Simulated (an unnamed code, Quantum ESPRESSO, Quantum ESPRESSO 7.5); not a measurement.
**Ir: work function by face**

Which face of Ir holds its electrons most tightly, and does packing explain the order?

Calculated with Quantum ESPRESSO 7.5; plane-wave DFT, PBE, GBRV ultrasoft pseudopotentials (geometry and cross-check by the unnamed code with PAW datasets; geometry under PBE).

Experimental background.

For Ir (clean single-crystal faces), “Anisotropic work function of elemental crystals” (2019, arxiv:1902.07811) quotes earlier work: work function of (111) (clean (111) face) 5.78 eV; work function of (100) (clean (100) face, which reconstructs) 5.96 eV; work function of (110) (clean (110) face, which reconstructs) 5.42 eV.

This is a report of a sequence of runs, with most program output left out.

**1. Set-up**

The cell holds 5 atoms: 5 Ir. Cell: a = 2.715 Å, b = 2.715 Å, c = 24.868 Å, α = 90.0°, β = 90.0°, γ = 60.0°. It derives from Ir. Vacuum lies along c.

Coordinates:

```cif
data_structure
_symmetry_space_group_name_H-M 'P 1'
_symmetry_Int_Tables_number 1
_cell_length_a 2.7153
_cell_length_b 2.7153
_cell_length_c 24.8681
_cell_angle_alpha 90.000
_cell_angle_beta 90.000
_cell_angle_gamma 60.000
_cell_volume 158.78
loop_
_atom_site_label
_atom_site_type_symbol
_atom_site_fract_x
_atom_site_fract_y
_atom_site_fract_z
_atom_site_occupancy
Ir1 Ir 0.66667 0.66667 0.32170 1
Ir2 Ir 0.00000 0.00000 0.41085 1
Ir3 Ir 0.33333 0.33333 0.50000 1
Ir4 Ir 0.66667 0.66667 0.58915 1
Ir5 Ir 0.00000 0.00000 0.67830 1
```

**2. Geometry from the unnamed code of (111)**

The geometry comes first, from a plane-wave PAW code, so that the later runs on this slab share one structure.

File input.yaml:

```yaml
crystal:
  lattice:
    - [2.7152900398, 0.0, 0.0]
    - [1.3576450199, 2.3515101531, 0.0]
    - [0.0, 0.0, 24.8681001348]
  atoms:
    - { symbol: Ir, position: [0.6666666667, 0.6666666667, 0.3216972731] }
    - { symbol: Ir, position: [0.0, 0.0, 0.4108486365] }
    - { symbol: Ir, position: [0.3333333333, 0.3333333333, 0.5] }
    - { symbol: Ir, position: [0.6666666667, 0.6666666667, 0.5891513635] }
    - { symbol: Ir, position: [0.0, 0.0, 0.6783027269] }
kpoints:
  mp_grid: { grid: [12, 12, 1] }
hamiltonian:
  xc: pbe
scf:
  occupations: { method: fermi_dirac, width: 0.1 }
  convergence: { dr2_threshold: 1.0e-08 }
efield:
  axis: 3
  dipole_correction: true
  ramp_position: 0.97
  ramp_width: 0.04
relax:
  f_tol: 0.01
  constraints: [{ sites: [2] }]
output:
  write_potential: true
  write_density: true
  volumetric_format: npy
```

Command:

```bash
$ dft run input.yaml --threads 4 --pin off --max-ram 8192MiB --backend cpu --events-out ev --progress --plain --runs-dir out
```

The job ended after 13 s (4 threads of Arm Neoverse V1, shared host; peak memory 0.52 GiB).

Step by step:

```tsv
step	energy less that of the first step (eV)	largest force component (eV/Å)
1	0.0000	0.3399
2	0.0033	0.3842
3	-0.0063	0.0084
```

Relaxation step 2 was tried and not accepted.

The atoms that moved most (Å):

```tsv
atom	dx	dy	dz	length
Ir4	0.000	0.000	0.020	0.020
Ir2	0.000	0.000	-0.020	0.020
```

Final coordinates:

```xyz
5
Lattice="2.7153 0.0000 0.0000 1.3576 2.3515 0.0000 0.0000 0.0000 24.8681" Properties=species:S:1:pos:R:3
Ir    2.7153    1.5677    7.9969
Ir    0.0000    0.0000   10.1971
Ir    1.3576    0.7838   12.4341
Ir    2.7153    1.5677   14.6710
Ir    0.0000    0.0000   16.8712
```

The relaxation lowers the energy by 1 meV an atom. Held were the atoms numbered 3; the forces quoted are those on the free ones.

This step gave:

| Quantity | Value |
| --- | --- |
| free energy | -59674.8265 eV |
| energy at zero smearing | -59674.7393 eV |
| smearing term TS | 0.1743 eV |
| Fermi energy | 8.394 eV |
| symmetry operations | 6 |
| work function of the upper face | 5.523 eV |
| work function of the lower face | 5.523 eV |
| dipole along the normal | -5.07e-6 e·Å |

**3. SCF with pw.x of (111), PBE**

Both faces of the slab are alike, so a plain periodic cell serves and symmetry is kept.

Level of this step: plane-wave DFT, PBE, GBRV ultrasoft pseudopotentials (Quantum ESPRESSO 7.5).

File 111.pbe.in:

```
&control
  prefix = '111.pbe'
  outdir = './out'
  pseudo_dir = './pseudo'
  calculation = 'scf'
  tprnfor = .true.
/
&system
  ibrav = 0
  nat = 5
  ntyp = 1
  ecutwfc = 40
  ecutrho = 200
  occupations = 'smearing'
  smearing = 'mv'
  degauss = 0.02
/
&electrons
  conv_thr = 1e-07
  mixing_beta = 0.4
  electron_maxstep = 120
  mixing_mode = 'local-TF'
/
ATOMIC_SPECIES
  Ir  192.2170  ir_pbe_v1.2.uspp.F.UPF
CELL_PARAMETERS angstrom
  2.71529003979442 0.00000000000000 0.00000000000000
  1.35764501989721 2.35151015310483 0.00000000000000
  0.00000000000000 0.00000000000000 24.86810013480000
ATOMIC_POSITIONS crystal
  Ir  0.666666666667 0.666666666667 0.321574000654
  Ir  0.000000000000 -0.000000000000 0.410046704388
  Ir  0.333333333333 0.333333333333 0.500000000000
  Ir  0.666666666667 0.666666666667 0.589953298756
  Ir  -0.000000000000 0.000000000000 0.678425957584
K_POINTS automatic
  12 12 1 0 0 0
```

Command:

```bash
$ OMP_NUM_THREADS=1 mpirun -n 4 pw.x -nk 4 -in 111.pbe.in > 111.pbe.out
```

Numbers from this step:

| Property | Result |
| --- | --- |
| free energy | -12364.3622 eV |
| Fermi energy | 7.987 eV |

**4. Potential by pp.x of (111)**

The vacuum level is read from the electrostatic potential (plot_num = 11), averaged over planes.

File 111.pbe.pot.in:

```
&inputpp
  prefix = '111.pbe'
  outdir = './out'
  filplot = '111.pbe.pot.dat'
  plot_num = 11
/
```

Command:

```bash
$ OMP_NUM_THREADS=1 mpirun -n 4 pp.x -in 111.pbe.pot.in > 111.pbe.pot.out
```

Read from the output:

```
work function of the upper face                                       : 5.517 eV
slope of the potential above                                          : 2.55e-4 eV/Å
upper vacuum line continued to the top atoms, over the Fermi level    : 5.516 eV
work function of the lower face                                       : 5.517 eV
slope of the potential below                                          : -1.27e-4 eV/Å
lower vacuum line continued to the bottom atoms, over the Fermi level : 5.516 eV
```

Electrostatic potential energy of an electron; zero at the Fermi level. The potential energy, planar mean by z:

```tsv
z (Å)	potential energy, planar mean (eV)
0.0	5.52
0.5	5.52
1.0	5.52
1.5	5.52
2.0	5.52
2.5	5.52
3.0	5.52
3.5	5.52
4.0	5.52
4.5	5.51
5.0	5.49
5.5	5.43
6.0	5.17
6.5	4.12
7.0	0.193
7.5	-15.4
8.0	-26.6
8.5	-15.6
9.0	-2.02
9.5	-8.48
10.0	-25.4
10.5	-23.0
11.0	-5.22
11.5	-2.65
12.0	-18.5
12.5	-26.7
13.0	-13.3
13.5	-1.78
14.0	-9.34
14.5	-25.9
15.0	-22.2
15.5	-4.66
16.0	-3.38
16.5	-20.4
17.0	-25.8
17.5	-9.90
18.0	1.71
18.5	4.55
19.0	5.27
19.5	5.45
20.0	5.50
20.5	5.51
21.0	5.52
21.5	5.52
22.0	5.52
22.5	5.52
23.0	5.52
23.5	5.52
24.0	5.52
24.5	5.52
```

**5. Ground state of (111), LDA**

The same atoms under a second functional.

Level of this step: plane-wave DFT, LDA, GBRV ultrasoft pseudopotentials (Quantum ESPRESSO 7.5).

111.lda.in is the input of step 3 with these lines changed:

```diff
@@ -1,3 +1,3 @@
 &control
-  prefix = '111.pbe'
+  prefix = '111.lda'
   outdir = './out'
@@ -24,3 +24,3 @@
 ATOMIC_SPECIES
-  Ir  192.2170  ir_pbe_v1.2.uspp.F.UPF
+  Ir  192.2170  ir_lda_v1.2.uspp.F.UPF
 CELL_PARAMETERS angstrom
```

Command:

```bash
$ OMP_NUM_THREADS=1 mpirun -n 4 pw.x -nk 4 -in 111.lda.in > 111.lda.out
```

Numbers from this step:

| Quantity | Value |
| --- | --- |
| free energy | -12370.9410 eV |
| Fermi energy | 7.626 eV |

**6. Electrostatic potential of (111)**

File 111.lda.pot.in:

```
&inputpp
  prefix = '111.lda'
  outdir = './out'
  filplot = '111.lda.pot.dat'
  plot_num = 11
/
```

Command:

```bash
$ OMP_NUM_THREADS=1 mpirun -n 4 pp.x -in 111.lda.pot.in > 111.lda.pot.out
```

This step gave:

| Property | Result |
| --- | --- |
| work function of the upper face | 5.889 eV |
| slope of the potential above | 2.13e-4 eV/Å |
| upper vacuum line continued to the top atoms, over the Fermi level | 5.888 eV |
| work function of the lower face | 5.889 eV |
| slope of the potential below | -9.92e-5 eV/Å |
| lower vacuum line continued to the bottom atoms, over the Fermi level | 5.889 eV |

On (111) the work function under LDA lies +0.37 eV from PBE's.

**7. Relaxation with the unnamed code of (100)**

Level of this step: plane-wave DFT, PBE, unnamed-code PAW (unnamed code).

input.yaml, the sections that differ from step 2:

```yaml
crystal:
  lattice:
    - [2.7152900398, 0.0, 0.0]
    - [0.0, 2.7152900398, 0.0]
    - [0.0, 0.0, 23.68]
  atoms:
    - { symbol: Ir, position: [0.0, 0.0, 0.3378378378] }
    - { symbol: Ir, position: [0.5, 0.5, 0.4189189189] }
    - { symbol: Ir, position: [0.0, 0.0, 0.5] }
    - { symbol: Ir, position: [0.5, 0.5, 0.5810810811] }
    - { symbol: Ir, position: [0.0, 0.0, 0.6621621622] }
# kpoints, hamiltonian, scf, efield, relax, output: as in step 2
```

Command:

```bash
$ dft run input.yaml --threads 4 --pin off --max-ram 8192MiB --backend cpu --events-out ev --progress --plain --runs-dir out
```

The job ended after 34 s (4 threads; peak memory 0.56 GiB).

Relaxation path:

```tsv
step	energy less that of the first step (eV)	largest force component (eV/Å)
1	0.0000	1.1464
2	0.0202	1.3980
3	-0.0764	0.1222
4	-0.0750	0.1222
5	-0.0777	0.0005
```

Relaxation steps 2, 4 were tried and not accepted.

Forces are held to the 8 operations that the run works with; a distortion that breaks them can't arise in this run.

The atoms that moved most (Å):

```tsv
atom	dx	dy	dz	length
Ir4	0.000	0.000	0.046	0.046
Ir2	0.000	0.000	-0.046	0.046
Ir1	0.000	0.000	0.032	0.032
Ir5	0.000	0.000	-0.032	0.032
```

The relaxed structure:

```xyz
5
Lattice="2.7153 0.0000 0.0000 0.0000 2.7153 0.0000 0.0000 0.0000 23.6800" Properties=species:S:1:pos:R:3
Ir    0.0000    0.0000    8.0319
Ir    1.3576    1.3576    9.8740
Ir    0.0000    0.0000   11.8400
Ir    1.3576    1.3576   13.8060
Ir    0.0000    0.0000   15.6481
```

The relaxation lowers the energy by 16 meV an atom. Held were the atoms numbered 3; the forces quoted are those on the free ones.

Read from the output:

- free energy: -59673.9887 eV
- energy at zero smearing: -59673.8990 eV
- smearing term TS: 0.1796 eV
- Fermi energy: 7.124 eV
- symmetry operations: 8
- work function of the upper face: 5.552 eV
- work function of the lower face: 5.551 eV
- dipole along the normal: -2.39e-5 e·Å

**8. Ground state of (100), PBE**

Level of this step: plane-wave DFT, PBE, GBRV ultrasoft pseudopotentials (Quantum ESPRESSO 7.5).

File 100.pbe.in:

```
&control
  prefix = '100.pbe'
  outdir = './out'
  pseudo_dir = './pseudo'
  calculation = 'scf'
  tprnfor = .true.
/
&system
  ibrav = 0
  nat = 5
  ntyp = 1
  ecutwfc = 40
  ecutrho = 200
  occupations = 'smearing'
  smearing = 'mv'
  degauss = 0.02
/
&electrons
  conv_thr = 1e-07
  mixing_beta = 0.4
  electron_maxstep = 120
  mixing_mode = 'local-TF'
/
ATOMIC_SPECIES
  Ir  192.2170  ir_pbe_v1.2.uspp.F.UPF
CELL_PARAMETERS angstrom
  2.71529003980000 0.00000000000000 0.00000000000000
  0.00000000000000 2.71529003980000 0.00000000000000
  0.00000000000000 0.00000000000000 23.68000000000000
ATOMIC_POSITIONS crystal
  Ir  0.000000000000 -0.000000000000 0.339184510461
  Ir  0.500000000000 0.500000000000 0.416977937267
  Ir  0.000000000000 0.000000000000 0.500000000000
  Ir  0.500000000000 0.500000000000 0.583022065337
  Ir  -0.000000000000 0.000000000000 0.660815496068
K_POINTS automatic
  12 12 1 0 0 0
```

Command:

```bash
$ OMP_NUM_THREADS=1 mpirun -n 4 pw.x -nk 4 -in 100.pbe.in > 100.pbe.out
```

Read from the output:

```
free energy  : -12363.5356 eV
Fermi energy : 6.756 eV
```

**9. Potential by pp.x of (100)**

File 100.pbe.pot.in:

```
&inputpp
  prefix = '100.pbe'
  outdir = './out'
  filplot = '100.pbe.pot.dat'
  plot_num = 11
/
```

Command:

```bash
$ OMP_NUM_THREADS=1 mpirun -n 4 pp.x -in 100.pbe.pot.in > 100.pbe.pot.out
```

Numbers from this step:

```
work function of the upper face                                       : 5.554 eV
slope of the potential above                                          : 1.99e-4 eV/Å
upper vacuum line continued to the top atoms, over the Fermi level    : 5.553 eV
work function of the lower face                                       : 5.554 eV
slope of the potential below                                          : -1.45e-4 eV/Å
lower vacuum line continued to the bottom atoms, over the Fermi level : 5.554 eV
```

The potential energy, planar mean oscillates, so the rows of the table below give means over windows of 1.86 Å about each position, cut where the curve ends. Its maxima inside the range that stand out by 2 % of the span (Å: eV): 9.0: -5.17, 10.9: -3.69, 12.8: -3.69, 14.7: -5.17. Its minima: 8.0: -22.5, 9.9: -23.1, 11.8: -22.9, 13.8: -23.1, 15.7: -22.5.

Electrostatic potential energy of an electron; zero at the Fermi level. Potential energy, planar mean against z; means over each step:

z (Å), potential energy, planar mean (eV) and a bar from the least value:
```
     0.93        5.6 ##############################
     2.79        5.6 ##############################
     4.65        5.5 ##############################
     6.51        2.6 ##########################
     8.37      -14.3 #
    10.23      -14.1 #
    12.09      -14.1 #
    13.95      -14.6 
    15.81      -13.0 ##
    17.67        4.8 #############################
    19.53        5.5 ##############################
    21.39        5.6 ##############################
    23.25        5.6 ##############################
```

**10. Ground state of (100), LDA**

Level of this step: plane-wave DFT, LDA, GBRV ultrasoft pseudopotentials (Quantum ESPRESSO 7.5).

100.lda.in is the input of step 8 with these lines changed:

```diff
@@ -1,3 +1,3 @@
 &control
-  prefix = '100.pbe'
+  prefix = '100.lda'
   outdir = './out'
@@ -24,3 +24,3 @@
 ATOMIC_SPECIES
-  Ir  192.2170  ir_pbe_v1.2.uspp.F.UPF
+  Ir  192.2170  ir_lda_v1.2.uspp.F.UPF
 CELL_PARAMETERS angstrom
```

Command:

```bash
$ OMP_NUM_THREADS=1 mpirun -n 4 pw.x -nk 4 -in 100.lda.in > 100.lda.out
```

Read from the output:

```
free energy  : -12370.0207 eV
Fermi energy : 6.404 eV
```

**11. Electrostatic potential of (100)**

File 100.lda.pot.in:

```
&inputpp
  prefix = '100.lda'
  outdir = './out'
  filplot = '100.lda.pot.dat'
  plot_num = 11
/
```

Command:

```bash
$ OMP_NUM_THREADS=1 mpirun -n 4 pp.x -in 100.lda.pot.in > 100.lda.pot.out
```

Numbers from this step:

* work function of the upper face: 5.913 eV
* slope of the potential above: 1.67e-4 eV/Å
* upper vacuum line continued to the top atoms, over the Fermi level: 5.912 eV
* work function of the lower face: 5.913 eV
* slope of the potential below: -1.20e-4 eV/Å
* lower vacuum line continued to the bottom atoms, over the Fermi level: 5.912 eV

On (100) the work function under LDA lies +0.36 eV from PBE's.

**12. Geometry from the unnamed code of (110)**

Level of this step: plane-wave DFT, PBE, unnamed-code PAW (unnamed code).

System of this step: Ir(110), 7 layers. The cell holds 7 atoms: 7 Ir. Its edges and angles: a = 3.840 Å, b = 2.715 Å, c = 24.146 Å, α = 90.0°, β = 90.0°, γ = 90.0°. It derives from Ir. Vacuum lies along c.

input.yaml, the sections that differ from step 7:

```yaml
crystal:
  lattice:
    - [3.84, 0.0, 0.0]
    - [0.0, 2.7152900398, 0.0]
    - [0.0, 0.0, 24.1458701193]
  atoms:
    - { symbol: Ir, position: [0.0, 0.0, 0.3313195988] }
    - { symbol: Ir, position: [0.5, 0.5, 0.3875463992] }
    - { symbol: Ir, position: [0.0, 0.0, 0.4437731996] }
    - { symbol: Ir, position: [0.5, 0.5, 0.5] }
    - { symbol: Ir, position: [0.0, 0.0, 0.5562268004] }
    - { symbol: Ir, position: [0.5, 0.5, 0.6124536008] }
    - { symbol: Ir, position: [0.0, 0.0, 0.6686804012] }
kpoints:
  mp_grid: { grid: [8, 12, 1] }
relax:
  f_tol: 0.01
  constraints: [{ sites: [2, 3, 4] }]
# hamiltonian, scf, efield, output: as in step 7
```

Command:

```bash
$ dft run input.yaml --threads 4 --pin off --max-ram 8192MiB --backend cpu --events-out ev --progress --plain --runs-dir out
```

Wall time 85 s (4 threads); peak memory 0.88 GiB; 5.6 min of CPU time.

The steps of the relaxation:

```tsv
step	energy less that of the first step (eV)	largest force component (eV/Å)
1	0.0000	1.1074
2	0.0631	1.9129
3	-0.1577	0.3063
4	-0.1648	0.0236
5	-0.1649	0.0015
```

Relaxation step 2 was tried and not accepted.

The atoms that moved most (Å):

```tsv
atom	dx	dy	dz	length
Ir6	0.000	0.000	0.092	0.092
Ir2	0.000	0.000	-0.092	0.092
Ir1	0.000	0.000	0.062	0.062
Ir7	0.000	0.000	-0.062	0.062
```

The relaxation lowers the energy by 24 meV an atom. Held were the atoms numbered 3, 4 and 5; the forces quoted are those on the free ones.

This step gave:

| Property | Result |
| --- | --- |
| free energy | -83543.5080 eV |
| energy at zero smearing | -83543.3543 eV |
| smearing term TS | 0.3074 eV |
| Fermi energy | 7.089 eV |
| symmetry operations | 4 |
| work function of the upper face | 4.989 eV |
| work function of the lower face | 4.988 eV |
| dipole along the normal | -1.66e-5 e·Å |

(Continued in part 2 of 2.)

[Logs are printed without paths, hosts, clocks, repeated set-up lines and the standing remarks that a program may print on its own settings, such as how far it seeks lower states.]

[Hosts, paths, dates, database ids (printed as entryN), source tags and the programs' standing remarks are cut or masked in the printed files.]

[Maps of the electrostatic potential energy from the unnamed code leave out the sawtooth potential of an applied field or a dipole correction, so their vacuum need not be flat; planar profiles and work functions include it.]
